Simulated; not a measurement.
# Mg_Sc (0) in a 56-atom cell of MgSc2S4 (Fd-3m)

One charge state (0) of a antisite in MgSc2S4 (Fd-3m), run in a cell of 56 host atoms with 1 Sc taken out and 1 Mg put in.

Program: an electronic-structure code. Level of theory: plane-wave PAW DFT, PBEsol; relaxation and single points of a defect supercell. Results are calculated unless marked as measured.

## (1) The structure

The cell holds 56 atoms: 9 Mg, 15 Sc and 32 S. Cell: a = 10.581 Å, b = 10.581 Å, c = 10.581 Å, α = 90.0°, β = 90.0°, γ = 90.0°. It derives from MgSc2S4 (space group Fd-3m). Nearest the centre at fractional (0.625, 0.375, 0.375): Mg23 at 0.00 Å, S31 at 2.56 Å, S51 at 2.56 Å, S41 at 2.56 Å, S40 at 2.56 Å, S47 at 2.56 Å, S55 at 2.56 Å, Sc13 at 3.74 Å.

Known beforehand: the electronic dielectric constant, 6.61, and the static one, 15.67, from a response run on this crystal (DFPT, PBEsol) at that run's own cell.

The cell's shortest repeat is 10.6 Å.

The total moment is held at 1 μB.

## (2) Relaxation, PBEsol

Each atom starts 0.05 Å or so off its site in a random direction: a symmetric start keeps its symmetry, and would miss off-centre moves and Jahn–Teller distortions. Forces are taken at one point at (¼, ¼, ¼). The electron count is odd, so at least one spin is unpaired; this run locks the moment at 1 μB.

q0_M1.relax/input.yaml reads:

```yaml
crystal:
  lattice:
    - [10.58071308, 0.0, 0.0]
    - [0.0, 10.58071308, 0.0]
    - [0.0, 0.0, 10.58071308]
  atoms:
    - { symbol: Mg, position: [0.0, 0.0, 0.0] }
    - { symbol: Mg, position: [0.0, 0.5, 0.5] }
    - { symbol: Mg, position: [0.5, 0.0, 0.5] }
    - { symbol: Mg, position: [0.5, 0.5, 0.0] }
    - { symbol: Mg, position: [0.25, 0.25, 0.25] }
    - { symbol: Mg, position: [0.25, 0.75, 0.75] }
    - { symbol: Mg, position: [0.75, 0.25, 0.75] }
    - { symbol: Mg, position: [0.75, 0.75, 0.25] }
    - { symbol: Sc, position: [0.125, 0.125, 0.625] }
    - { symbol: Sc, position: [0.125, 0.625, 0.125] }
    - { symbol: Sc, position: [0.625, 0.125, 0.125] }
    - { symbol: Sc, position: [0.625, 0.625, 0.625] }
    - { symbol: Sc, position: [0.375, 0.375, 0.625] }
    - { symbol: Sc, position: [0.375, 0.875, 0.125] }
    - { symbol: Sc, position: [0.875, 0.375, 0.125] }
    - { symbol: Sc, position: [0.875, 0.875, 0.625] }
    - { symbol: Sc, position: [0.375, 0.125, 0.875] }
    - { symbol: Sc, position: [0.375, 0.625, 0.375] }
    - { symbol: Sc, position: [0.875, 0.125, 0.375] }
    - { symbol: Sc, position: [0.875, 0.625, 0.875] }
    - { symbol: Sc, position: [0.125, 0.375, 0.875] }
    - { symbol: Sc, position: [0.125, 0.875, 0.375] }
    - { symbol: Mg, position: [0.625, 0.375, 0.375] }
    - { symbol: Sc, position: [0.625, 0.875, 0.875] }
    - { symbol: S, position: [0.38308278, 0.11691722, 0.11691722] }
    - { symbol: S, position: [0.38308278, 0.61691722, 0.61691722] }
    - { symbol: S, position: [0.88308278, 0.11691722, 0.61691722] }
    - { symbol: S, position: [0.88308278, 0.61691722, 0.11691722] }
    - { symbol: S, position: [0.36691722, 0.36691722, 0.86691722] }
    - { symbol: S, position: [0.36691722, 0.86691722, 0.36691722] }
    - { symbol: S, position: [0.86691722, 0.36691722, 0.36691722] }
    - { symbol: S, position: [0.86691722, 0.86691722, 0.86691722] }
    - { symbol: S, position: [0.36691722, 0.13308278, 0.63308278] }
    - { symbol: S, position: [0.36691722, 0.63308278, 0.13308278] }
    - { symbol: S, position: [0.86691722, 0.13308278, 0.13308278] }
    - { symbol: S, position: [0.86691722, 0.63308278, 0.63308278] }
    - { symbol: S, position: [0.11691722, 0.11691722, 0.38308278] }
    - { symbol: S, position: [0.11691722, 0.61691722, 0.88308278] }
    - { symbol: S, position: [0.61691722, 0.11691722, 0.88308278] }
    - { symbol: S, position: [0.61691722, 0.61691722, 0.38308278] }
    - { symbol: S, position: [0.38308278, 0.38308278, 0.38308278] }
    - { symbol: S, position: [0.38308278, 0.88308278, 0.88308278] }
    - { symbol: S, position: [0.88308278, 0.38308278, 0.88308278] }
    - { symbol: S, position: [0.88308278, 0.88308278, 0.38308278] }
    - { symbol: S, position: [0.13308278, 0.36691722, 0.63308278] }
    - { symbol: S, position: [0.13308278, 0.86691722, 0.13308278] }
    - { symbol: S, position: [0.63308278, 0.36691722, 0.13308278] }
    - { symbol: S, position: [0.63308278, 0.86691722, 0.63308278] }
    - { symbol: S, position: [0.13308278, 0.13308278, 0.86691722] }
    - { symbol: S, position: [0.13308278, 0.63308278, 0.36691722] }
    - { symbol: S, position: [0.63308278, 0.13308278, 0.36691722] }
    - { symbol: S, position: [0.63308278, 0.63308278, 0.86691722] }
    - { symbol: S, position: [0.11691722, 0.38308278, 0.11691722] }
    - { symbol: S, position: [0.11691722, 0.88308278, 0.61691722] }
    - { symbol: S, position: [0.61691722, 0.38308278, 0.61691722] }
    - { symbol: S, position: [0.61691722, 0.88308278, 0.11691722] }
  host:
    repeats: [1, 1, 1]
    atoms:
      - { symbol: Mg, position: [0.0, 0.0, 0.0] }
      - { symbol: Mg, position: [0.0, 0.5, 0.5] }
      # ... 54 more atoms of the perfect host
basis:
  ecutwfc: 420
  xc_grid: 2
hamiltonian:
  xc: pbesol
kpoints:
  mp_grid: { grid: [1, 1, 1], shift: [0.25, 0.25, 0.25] }
magnetization:
  spin_polarized: true
  initial_magnetization: 1
  spin_locking: { lock_magnetization: hard }
scf:
  occupations: { method: fixed }
  max_iter: 80
output:
  forces: true
  charged_corrections:
    epsilon: 6.61
    static_epsilon: 15.67
    defect_position: [0.625, 0.375, 0.375]
relax:
  f_tol: 0.02
  max_steps: 80
  random_displacement: { amplitude: 0.05, seed: 7260 }
checkpoint:
  write: "../q0_M1.relax.run"
  compress: false
  write_wavefunctions: true
  write_every: 100000
```

The run is started by

```console
> dft run input.yaml --threads 4 --pin off --max-ram 7536MiB --backend cpu --events-out ev --progress --plain --runs-dir out
```

Numbers of over 12 decimals in the logs are rounded to 6 here.

Output:

```text
[... repeated set-up lines and file paths are left out, and long positions are rounded to six places ...]
Engine: dft, aarch64-unknown-linux-gnu
Pseudopotentials: kind: paw
Pseudopotential: Mg, paw, valence charge 10, recommended cutoff 420 eV (normal), Mg.paw
Pseudopotential: Sc, paw, valence charge 11, recommended cutoff 420 eV (normal), Sc.paw
Pseudopotential: S, paw, valence charge 6, recommended cutoff 420 eV (normal), S.paw
Functional definition: PBEsol
  exchange = pbesol_x
  correlation = pbesol_c
Crystal: 56 atoms, lattice volume = 1184.527 Å³
Basis set: ecut = 420 eV, 23031 PW (Γ), exchange–correlation on 144×144×144 points (8 copies of the dense FFT grid, shifted against one another)
Bands: 280, of which v1, the nominal top of the filled ones, is band 224 counted from 1 (223 counted from 0)
Symmetry: 1 space group operations
k-points: 1
Non-local potential: Mg, projectors of the file, l = 0: 3, l = 1: 2, l = 2: 1
Non-local potential: Sc, projectors of the file, l = 0: 3, l = 1: 2, l = 2: 3, l = 3: 1
Non-local potential: S, projectors of the file, l = 0: 2, l = 1: 2, l = 2: 2
PAW form: soft (Blöchl's): semilocal exchange-correlation on the pseudo side does not see the compensation charge
PAW frozen core: Mg, regenerated for the run's functional, and the local potential with it (the file was generated under x = pbe(κ = 0.804, μ = 0.219515), c = pbe(β = 0.066725))
PAW frozen core: Sc, regenerated for the run's functional, and the local potential with it (the file was generated under x = pbe(κ = 0.804, μ = 0.219515), c = pbe(β = 0.066725))
PAW frozen core: S, regenerated for the run's functional, and the local potential with it (the file was generated under x = pbe(κ = 0.804, μ = 0.219515), c = pbe(β = 0.066725))
PAW one-centre angular grid: Mg, 110 points (default); XC on 64 Gauss nodes
PAW one-centre angular grid: Sc, 590 points (default); XC on 64 Gauss nodes
PAW one-centre angular grid: S, 110 points (default); XC on 64 Gauss nodes
Initial density: superposition of atomic densities (chi_scale 0.1, normalization cell, long waves kept (reshape's long-wave potential 0.03 eV rms))
Starting moments: Σ|m| = 1 μB on 56 of 56 sites
Initial wavefunctions: pseudopotential atomic-orbital guess
Functional: x = pbesol(κ = 0.804, μ = 0.123457), c = pbesol(β = 0.046)
SCF iter   1: F=—  HF=-77301.279110 eV  |F-HF|=—  |Δ(HF+E_count)|=         —  Δρ=1.94e-2 (↑1.85e-2 ↓1.94e-2)  dr2=3.71e1  dr2_m=1.80e-2  M=1.000 μB ∫|m|=1.010 μB  β_m=0.30  ethr=3.10e-3  ⟨swp⟩=3.0  Hψ=1698  notcnv=0  defer=100
preconditioner: auto → Resta (q_TF=auto, 2.319 Å⁻¹)  ε∞=6.9  [insulator: Δε(μ)=0.008 eV  Ē_g=7.079 eV  n_scr=250 (ndim 8)  ℏωp=17.2 eV  f_vac=0.000  ε∞_Penn≈6.9]
spin=Collinear: Resta preconditioning applied to the charge; magnetization (m = ρ↑ − ρ↓) channel mixes plain (no charge-response kernel on spin).
SCF iter   2: F=—  HF=-77296.671798 eV  |F-HF|=—  |Δ(HF+E_count)|=    4.61e0  Δρ=1.27e-2 (↑1.23e-2 ↓1.27e-2)  dr2=1.47e1  dr2_m=9.27e-3  M=1.000 μB ∫|m|=1.023 μB  β_m=0.53  ethr=3.10e-3  ⟨swp⟩=3.0  Hψ=613  notcnv=0  defer=100
SCF iter   3: F=—  HF=-77294.010102 eV  |F-HF|=—  |Δ(HF+E_count)|=    2.66e0  Δρ=4.02e-3 (↑3.94e-3 ↓4.02e-3)  dr2=1.22e0  dr2_m=1.06e-3  M=1.000 μB ∫|m|=1.068 μB  β_m=0.61  ethr=3.10e-3  ⟨swp⟩=3.0  Hψ=661  notcnv=0  defer=103
SCF iter   4: F=—  HF=-77293.923781 eV  |F-HF|=—  |Δ(HF+E_count)|=   8.63e-2  Δρ=1.58e-3 (↑1.36e-3 ↓1.58e-3)  dr2=1.37e-1  dr2_m=1.73e-3  M=1.000 μB ∫|m|=1.094 μB  β_m=0.80  ethr=2.72e-4  ⟨swp⟩=3.0  Hψ=657  notcnv=0  defer=109
SCF iter   5: F=—  HF=-77293.964191 eV  |F-HF|=—  |Δ(HF+E_count)|=   4.04e-2  Δρ=1.76e-3 (↑4.24e-4 ↓1.76e-3)  dr2=6.13e-2  dr2_m=7.11e-3  M=1.000 μB ∫|m|=1.096 μB  β_m=0.68  ethr=3.07e-5  ⟨swp⟩=3.0  Hψ=686  notcnv=0  defer=109
SCF iter   6: F=—  HF=-77293.965933 eV  |F-HF|=—  |Δ(HF+E_count)|=   1.74e-3  Δρ=3.56e-4 (↑2.81e-4 ↓3.56e-4)  dr2=4.95e-3  dr2_m=1.17e-4  M=1.000 μB ∫|m|=1.102 μB  β_m=0.84  ethr=1.37e-5  ⟨swp⟩=2.5  Hψ=567  notcnv=0  defer=109
SCF iter   7: F=—  HF=-77293.972873 eV  |F-HF|=—  |Δ(HF+E_count)|=   6.94e-3  Δρ=2.29e-4 (↑8.49e-5 ↓2.29e-4)  dr2=1.29e-3  dr2_m=1.09e-4  M=1.000 μB ∫|m|=1.103 μB  β_m=0.80  ethr=1.11e-6  ⟨swp⟩=2.0  Hψ=818  notcnv=0  defer=109
SCF iter   8: F=—  HF=-77293.973287 eV  |F-HF|=—  |Δ(HF+E_count)|=   4.14e-4  Δρ=4.73e-5 (↑3.35e-5 ↓4.73e-5)  dr2=8.57e-5  dr2_m=3.55e-6  M=1.000 μB ∫|m|=1.104 μB  β_m=0.87  ethr=2.88e-7  ⟨swp⟩=2.0  Hψ=655  notcnv=0  defer=109
SCF iter   9: F=—  HF=-77293.973369 eV  |F-HF|=—  |Δ(HF+E_count)|=   8.16e-5  Δρ=2.30e-5 (↑1.18e-5 ↓2.30e-5)  dr2=1.57e-5  dr2_m=1.01e-6  M=1.000 μB ∫|m|=1.104 μB  β_m=0.90  ethr=1.92e-8  ⟨swp⟩=2.0  Hψ=683  notcnv=0  defer=109
SCF iter  10: F=-77293.973376 eV  HF=-77293.973377 eV  |F-HF|=2.78e-7  |Δ(HF+E_count)|=   7.81e-6  Δρ=5.92e-6 (↑4.48e-6 ↓5.92e-6)  dr2=1.69e-6  dr2_m=3.98e-8  M=1.000 μB ∫|m|=1.104 μB  ethr=2.24e-9  ⟨swp⟩=3.0  Hψ=1360  notcnv=0
SCF 1 converged in 10 iterations: F = -77293.973376 eV  dr2 = 1.69e-6
  greatest PAW one-centre occupation: 1.000 electrons in one spin orbital (limit 2), on the Mg atom at site 1 (counted from 0), in its partial waves of l = 0
relax step   1: F+E_penalty+E_count = -77293.97337632 eV  Δ(F+E_penalty+E_count) = +0.000e0 eV  max|allowed force component| = 6.953e-1 eV/Å  Δτ_max = 0.0000 Å  (10 SCF iters, dr2 threshold 1.00e-5 eV, accepted)
[... the SCF cycles and remarks between the steps are left out from here to the last step ...]
relax step   2: F+E_penalty+E_count = -77294.46418227 eV  Δ(F+E_penalty+E_count) = -4.908e-1 eV  max|allowed force component| = 2.688e-1 eV/Å  Δτ_max = 0.0974 Å  (7 SCF iters, dr2 threshold 3.02e-5 eV, accepted)
relax step   3: F+E_penalty+E_count = -77294.57991042 eV  Δ(F+E_penalty+E_count) = -1.157e-1 eV  max|allowed force component| = 2.810e-2 eV/Å  Δτ_max = 0.0705 Å  (12 SCF iters, dr2 threshold 4.52e-6 eV, accepted)
relax step   4: F+E_penalty+E_count = -77294.58241420 eV  Δ(F+E_penalty+E_count) = -2.504e-3 eV  max|allowed force component| = 3.069e-2 eV/Å  Δτ_max = 0.0149 Å  (11 SCF iters, accepted)
relax step   5: F+E_penalty+E_count = -77294.58382822 eV  Δ(F+E_penalty+E_count) = -1.414e-3 eV  max|allowed force component| = 2.325e-2 eV/Å  Δτ_max = 0.0118 Å  (9 SCF iters, accepted)
relax step   6: F+E_penalty+E_count = -77294.58456543 eV  Δ(F+E_penalty+E_count) = -7.372e-4 eV  max|allowed force component| = 3.382e-2 eV/Å  Δτ_max = 0.0205 Å  (7 SCF iters, accepted)
relax step   7: F+E_penalty+E_count = -77294.58621814 eV  Δ(F+E_penalty+E_count) = -1.653e-3 eV  max|allowed force component| = 1.073e-2 eV/Å  Δτ_max = 0.0114 Å  (6 SCF iters, dr2 threshold 6.56e-7 eV, accepted)
iter 1 solved again at ethr=1.09e-11 eV; its pass at ethr=3.10e-3 eV (dr2=4.86e-8 eV) is discarded
SCF iter   1: F=—  HF=-77294.586218 eV  |F-HF|=—  |Δ(HF+E_count)|=         —  Δρ=8.14e-7 (↑7.21e-7 ↓8.14e-7)  dr2=4.86e-8  dr2_m=3.04e-10  M=1.000 μB ∫|m|=1.111 μB  β_m=0.30  ethr=1.09e-11  ⟨swp⟩=1.0  Hψ=1362  notcnv=0  defer=100
SCF iter   2: F=-77294.586218 eV  HF=-77294.586218 eV  |F-HF|=5.59e-9  |Δ(HF+E_count)|=   1.46e-9  Δρ=5.36e-7 (↑5.00e-7 ↓5.36e-7)  dr2=2.21e-8  dr2_m=1.09e-10  M=1.000 μB ∫|m|=1.111 μB  ethr=1.09e-11  ⟨swp⟩=3.0  Hψ=1071  notcnv=0
SCF 8 converged in 2 iterations: F = -77294.586218 eV  dr2 = 2.21e-8
relax step   8: F+E_penalty+E_count = -77294.58621815 eV  Δ(F+E_penalty+E_count) = -1.442e-8 eV  max|allowed force component| = 1.073e-2 eV/Å  Δτ_max = 0.0000 Å  (2 SCF iters, accepted)
NSCF: frozen V_eff on 1 k-points
the band table was solved once a step of the walk had ended and its energy, with any forces and stress, was formed, with the checks that follow a solve (2411 applications of the Hamiltonian). They found nothing against the state; [...]
SCF converged after 2 iterations
Magnetization: 1.0000 μB (224.0000 up, 223.0000 down)
Absolute magnetization: 1.1120 μB (∫|ρ↑−ρ↓|, with the PAW one-centre terms)
Spin contamination: 0.0004 ħ² per cell (⟨S²⟩ above its minimum at these occupations)
Per-site moments (μB) at R_I (Å): [(0.000721658, 1.005659), (0.000428068, 0.996038), (0.000527018, 0.995229), [... 53 left out ...]
Free energy (F): -77294.586218 eV
Harris-Foulkes:  -77294.586218 eV  (|F-HF|=5.59e-9)
Internal energy: -77294.586218 eV  (E = F + TS)
E sigma→0 (E₀):  -77294.586218 eV
Fermi energy:    5.698878 (↑ 5.683738, ↓ 5.698878) eV
--- Per-component energies (eV) ---
  E_band       = -6004.073777
  E_kinetic    = 8055.096531
  E_local      = -34206.391596  (includes V_loc(G=0)·N_el)
  E_nonlocal   = 2989.664477
  E_hartree    = 12190.107378
  E_xc         = -4920.977479
  E_vxc        = -5107.211267  (∫ρ·V_xc dr)
  E_paw        = -35191.116269  (= ΣΔE_a)
  E_vpaw       = -2115.442778  (= ΣTr[D̂ρ^β])
  E_aug_tail   = 0.000181  (compensation charges beyond the density's cutoff)
  E_ewald      = -26215.416954
  E_core_change = 4.447514  (= ΣΔE_core)
  E_smearing   = -0.000000  (= −TS)
  E_closure    = 0.000000  (closes the sum)
  Σ components = -77294.586218   (vs F -77294.586218, Δ=0.00e0)
--- Forces (eV/Å), atoms counted from 1 ---
  atom   1  Mg    -0.00135615     0.00134127    -0.00015669
  atom   2  Mg     0.00021379     0.00237025    -0.00039493
  [... 8 atoms left out ...]
  atom  11  Sc     0.00063546    -0.00136257     0.00535758
  [... 1 atom left out ...]
  atom  13  Sc     0.00262883     0.00238222     0.00162311
  [... 4 atoms left out ...]
  atom  18  Sc     0.00492456     0.00003890    -0.00478639
  [... 4 atoms left out ...]
  atom  23  Mg    -0.00084519     0.00084391    -0.00052597
  [... 7 atoms left out ...]
  atom  31  S      0.01073358    -0.00307521    -0.00431369
  [... 8 atoms left out ...]
  atom  40  S     -0.00398077    -0.00952595     0.00277039
  atom  41  S     -0.00826807     0.00532216     0.00473170
  [... 5 atoms left out ...]
  atom  47  S      0.00251652    -0.00292818     0.00421677
  [... 3 atoms left out ...]
  atom  51  S     -0.00258861     0.01000829    -0.00030397
  [... 3 atoms left out ...]
  atom  55  S      0.00119569    -0.00117907    -0.00252236
  [... 1 atom left out ...]
  max |Σ_I F_I| component: 1.49e-5 eV/Å
--- Band table (eV) ---
  k-point 0 ↑: bands = ["-68.6158", "-68.6154", "-68.5224", "-68.5221", [... 272 left out ...] "10.0347", "10.0760", "10.0761", "10.1818"]
  k-point 0 ↓: bands = ["-68.6157", "-68.6153", "-68.5223", "-68.5220", [... 272 left out ...] "10.0384", "10.0794", "10.0811", "10.1882"]
--- Relaxed structure (8 steps of the walk, 8 accepted, 0 SCFs on fresh bases) ---
  F+E_penalty+E_count = -77294.58621815 eV   max|allowed force component| = 1.073e-2 eV/Å
  atoms:
    - { symbol: Mg, position: [-9.81591216059186e-5, 0.000294, 0.000135] }
    - { symbol: Mg, position: [0.000193, 0.498543, 0.498329] }
    [... 8 atoms left out ...]
    - { symbol: Sc, position: [0.624539, 0.126928, 0.126509] }
    [... 1 atom left out ...]
    - { symbol: Sc, position: [0.377111, 0.374374, 0.622775] }
    [... 4 atoms left out ...]
    - { symbol: Sc, position: [0.377164, 0.623075, 0.374235] }
    [... 4 atoms left out ...]
    - { symbol: Mg, position: [0.625051, 0.374882, 0.374712] }
    [... 7 atoms left out ...]
    - { symbol: S, position: [0.869650, 0.366182, 0.365968] }
    [... 8 atoms left out ...]
    - { symbol: S, position: [0.616592, 0.618783, 0.383263] }
    - { symbol: S, position: [0.380402, 0.383634, 0.383385] }
    [... 5 atoms left out ...]
    - { symbol: S, position: [0.633510, 0.366363, 0.131049] }
    [... 3 atoms left out ...]
    - { symbol: S, position: [0.633604, 0.131013, 0.366015] }
    [... 3 atoms left out ...]
    - { symbol: S, position: [0.616499, 0.383549, 0.618324] }
    [... 1 atom left out ...]
```

The job ended after 4 min (4 threads of Arm Neoverse V2, shared host; peak memory 3.4 GiB; 16 min of CPU time).

Relaxation path:

| step | energy less that of the first step (eV) | largest force component (eV/Å) |
| --- | --- | --- |
| 1 | 0.0000 | 0.6953 |
| 2 | -0.4908 | 0.2688 |
| 3 | -0.6065 | 0.0281 |
| 4 | -0.6090 | 0.0307 |
| 5 | -0.6105 | 0.0232 |
| 6 | -0.6112 | 0.0338 |
| 7 | -0.6128 | 0.0107 |
| 8 | -0.6128 | 0.0107 |

The atoms that moved most (Å, from the sites as typed, ahead of the random displacement, the mean shift of all atoms taken out):

| atom | dx | dy | dz | length |
| --- | --- | --- | --- | --- |
| Sc15 | -0.023 | 0.005 | 0.020 | 0.030 |
| Sc13 | 0.022 | -0.006 | -0.020 | 0.030 |
| S41 | -0.029 | 0.007 | 0.007 | 0.030 |
| Sc18 | 0.022 | -0.020 | -0.005 | 0.030 |
| Sc19 | -0.022 | 0.020 | 0.006 | 0.030 |
| S31 | 0.028 | -0.007 | -0.007 | 0.030 |
| Sc11 | -0.005 | 0.021 | 0.019 | 0.029 |
| Sc12 | 0.005 | -0.020 | -0.021 | 0.029 |

The largest force component ends at 0.0107 eV/Å, within the tolerance of 0.02 eV/Å. The energy fell by 0.61 eV, counted from the randomly displaced start.

Neighbours of Mg23 at the end:

| atom | distance (Å) |
| --- | --- |
| S55 | 2.581 |
| S47 | 2.581 |
| S51 | 2.584 |
| S40 | 2.584 |
| S31 | 2.591 |
| S41 | 2.592 |
| Sc13 | 3.711 |
| Sc19 | 3.711 |
| Sc15 | 3.711 |
| Sc18 | 3.712 |
| Sc11 | 3.712 |
| Sc12 | 3.712 |

(Part 1 of 3 ends here.)

[Logs are printed without paths, hosts, clocks, repeated set-up lines and the standing remarks that a program may print on its own settings, such as how far it seeks lower states.]

[Hosts, paths, dates, database ids (printed as entryN), source tags and the programs' standing remarks are cut or masked in the printed files.]

[A defect's name tells the site on which it was built; relaxed atoms can leave that site.]

[For some hosts the program warned that the k-mesh of the response run may be too coarse for force constants and the static dielectric constant; such warnings are not shown here.]
